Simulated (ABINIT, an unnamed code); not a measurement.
## CsHgF3 (Pm-3m): changed settings of a GW run in ABINIT

A base run on CsHgF3 (Pm-3m), then changed inputs.

Method: LDA and many-body steps on it, plane waves, in ABINIT 10.8.3.

This is a report of a sequence of runs, with most program output left out.

**1. The starting structure**

Symmetry: Pm-3m, No. 221, cubic system. The conventional cell has a = 4.570 Å, b = 4.570 Å, c = 4.570 Å, α = 90.00°, β = 90.00°, γ = 90.00°. Cs has 12 F at 3.23 Å nearest. Hg has 6 F at 2.29 Å nearest. Nearest to F lie 2 Hg at 2.29 Å and 4 Cs at 3.23 Å. Farther neighbours and most contacts between anions are not listed.

The cell and positions come from the Crystallography Open Database and are kept as given unless a step says otherwise. Spin-orbit coupling is left out unless a step names it.

**2. Screening, 2×2×2 mesh, 88 bands, screening to 114.3 eV**

This step: ABINIT 10.8.3; RPA screening on LDA, plane waves, norm-conserving pseudopotentials.

The RPA dielectric matrix is built and inverted for each q.

Input file run.abi:

```
acell 3*1.0 Angstrom
rprim 
  4.570000000000 0.000000000000 0.000000000000
  0.000000000000 4.570000000000 0.000000000000
  0.000000000000 0.000000000000 4.570000000000
ntypat 3
znucl 55 80 9
natom 5
typat 1 2 3 3 3
xred 
  0.000000000000 0.000000000000 0.000000000000
  0.500000000000 0.500000000000 0.500000000000
  0.000000000000 0.500000000000 0.500000000000
  0.500000000000 0.000000000000 0.500000000000
  0.500000000000 0.500000000000 0.000000000000
pp_dirpath "pseudos"
pseudos "Cs.upf, Hg.upf, F.upf"
ecut 36
ngkpt 2 2 2
nshiftk 1
shiftk 0 0 0
kptopt 1
chksymbreak 0
istwfk *1
occopt 1
irdwfk 1
optdriver 3
nband 88
ecuteps 4.2
inclvkb 2
awtr 1
symchi 1
indata_prefix "in"
outdata_prefix "out"
tmpdata_prefix "tmp"
```

Started as:

```sh
$ OMP_NUM_THREADS=1 mpirun -n 4 abinit run.abi > log
```

Wall time 16 s (4 MPI ranks of Arm Neoverse V1, shared host); peak memory 0.99 GiB; 63 s of CPU time.

Numbers from this step:

```yaml
eps_infinity_with_local_fields_on_this_mesh_along_the_program_s_q_direction: 3.357
the_same_without_local_fields: 3.603
plasma_frequency: 26.88 eV
plane_waves_in_the_screening_matrix: 251
```

Local fields lower ε∞ by 7 %. On a Γ-centred mesh this coarse the value itself is usually too large, while a short band sum pulls it down.

**3. Base**

The self-energy is evaluated for the states that the input lists, and the levels follow from it, in one-shot runs by the linearised quasiparticle equation.

This step: G0W0 on LDA, plane waves, norm-conserving pseudopotentials.

Changes to run.abi since step 2:

```diff
@@ -26,8 +26,17 @@
 irdwfk 1
-optdriver 3
+optdriver 4
 nband 88
+gwcalctyp 0
+ecutsigx 36
+symsigma 1
+nkptgw 2
+kptgw 
+  0.5000000000 0.5000000000 0.0000000000
+  0.0000000000 0.0000000000 0.0000000000
+bdgw 
+  23 27
+  23 28
 ecuteps 4.2
-inclvkb 2
-awtr 1
-symchi 1
+irdscr 1
+ppmodel 1
 indata_prefix "in"
```

Run time: 8.4 s. Hardware: 4 MPI ranks; peak memory 0.81 GiB; 33 s of CPU time.

This step gave:

* G0W0 gap on the points computed: 2.372 eV
* starting gap on the mesh: 0.4452 eV
* k of the valence top: 0.5, 0.5, 0
* k of the conduction bottom: 0, 0, 0
* Z at the valence top: 0.791
* Z at the conduction bottom: 0.841
* least direct G0W0 gap on the computed points: 5.122 eV

The gap on the mesh goes from 0.45 eV to 2.37 eV, a correction of +1.93 eV.

**4. Scissors in G**

Changes to run.abi since step 3:

```diff
@@ -41,2 +41,3 @@
 ppmodel 1
+mbpt_sciss 1.0 eV
 indata_prefix "in"
```

It took 8.3 s on 4 MPI ranks; peak memory 0.81 GiB.

This step gave:

```yaml
g0w0_gap_on_the_points_computed: 2.472 eV
starting_gap_on_the_mesh: 0.4452 eV
k_of_the_valence_top: 0.5, 0.5, 0
k_of_the_conduction_bottom: 0, 0, 0
z_at_the_valence_top: 0.792
z_at_the_conduction_bottom: 0.844
least_direct_g0w0_gap_on_the_computed_points: 5.234 eV
```

**5. Another k mesh than the file's**

Changes to run.abi since step 4:

```diff
@@ -18,3 +18,3 @@
 ecut 36
-ngkpt 2 2 2
+ngkpt 3 3 3
 nshiftk 1
@@ -41,3 +41,2 @@
 ppmodel 1
-mbpt_sciss 1.0 eV
 indata_prefix "in"
```

The job ended after 3.1 s (4 MPI ranks; peak memory 0.2 GiB).

The run stopped with an error after 3.1 s.

The program's words: hdr%kptrlatt_orig: [2, 0, 0, 0, 2, 0, 0, 0, 2] dtset%kptrlatt_orig: [3, 0, 0, 0, 3, 0, 0, 0, 3]

The fault put into this input: another k mesh than the file's.

**6. The runs together**

Times are wall times on 4 MPI ranks of Arm Neoverse V1, shared host, good to a factor of about two. A run's time includes the screening step that it read.

| run | mesh | bands | screening cutoff (eV) | DFT gap (eV) | gap on the mesh (eV) | direct (eV) | ε∞ used | time |
| --- | --- | --- | --- | --- | --- | --- | --- | --- |
| base | 2×2×2 | 88 | 114.3 | 0.445 | 2.372 | 5.122 | 3.36 | 24 s |
| scissors in G | 2×2×2 | 88 | 114.3 | 0.445 | 2.472 | 5.234 | 3.36 | 24 s |

**7. Outcome**

* base: 2.372 eV
* scissors in G: 2.472 eV
* known limits: not at the basis limit; d shell near the gap, gap tends to lie low; no spin-orbit coupling; coarse k mesh

**Reading.** Scissors in G: +0.100 eV against base (keys changed: mbpt_sciss). Bands and cutoff are finite, so the gap is not at the basis limit. The miss can reach some tenths of an eV and take either sign; the mesh is an error of its own. In the G0W0 runs levels were corrected at 2 k points alone, so a gap called «on the mesh» is the least over those, and an edge elsewhere would be missed. The 2×2×2 mesh is coarse for this cell, which bears on the long-range parts of exchange and screening. This is the ideal cubic cell; many perovskites, halides above all, are cubic only on average, and local tilts or off-centring can widen the gap. A d shell, filled or nearly so, lies near the gap. One-shot GW converges very slowly in bands there, not always from below, and on a semilocal start the gap tends to come out low; starts rich in exact exchange can overshoot instead. The many-body steps are scalar-relativistic: spin-orbit coupling is not in them.

[Paths, hosts, dates, memory and timing lines, banners, echoed tables and standing remarks are left out of the program output.]

[Logs are printed without paths, hosts, clocks, repeated set-up lines and the standing remarks that a program may print on its own settings, such as how far it seeks lower states.]

[Runs of the session that timed out or met a known fault of the program may be left out.]

[Hosts, paths, dates, database ids (printed as entryN), source tags and the programs' standing remarks are cut or masked in the printed files.]

[G0W0 gaps are taken among the corrected bands and points alone; a level outside them can change the order at an edge.]

[Where the unnamed code stands beside ABINIT at settings called matched, ABINIT's density can come from a denser mesh and the files from another edition; pairs whose starting gaps differed by over 0.03 eV were left out, so agreement reads better than it is.]
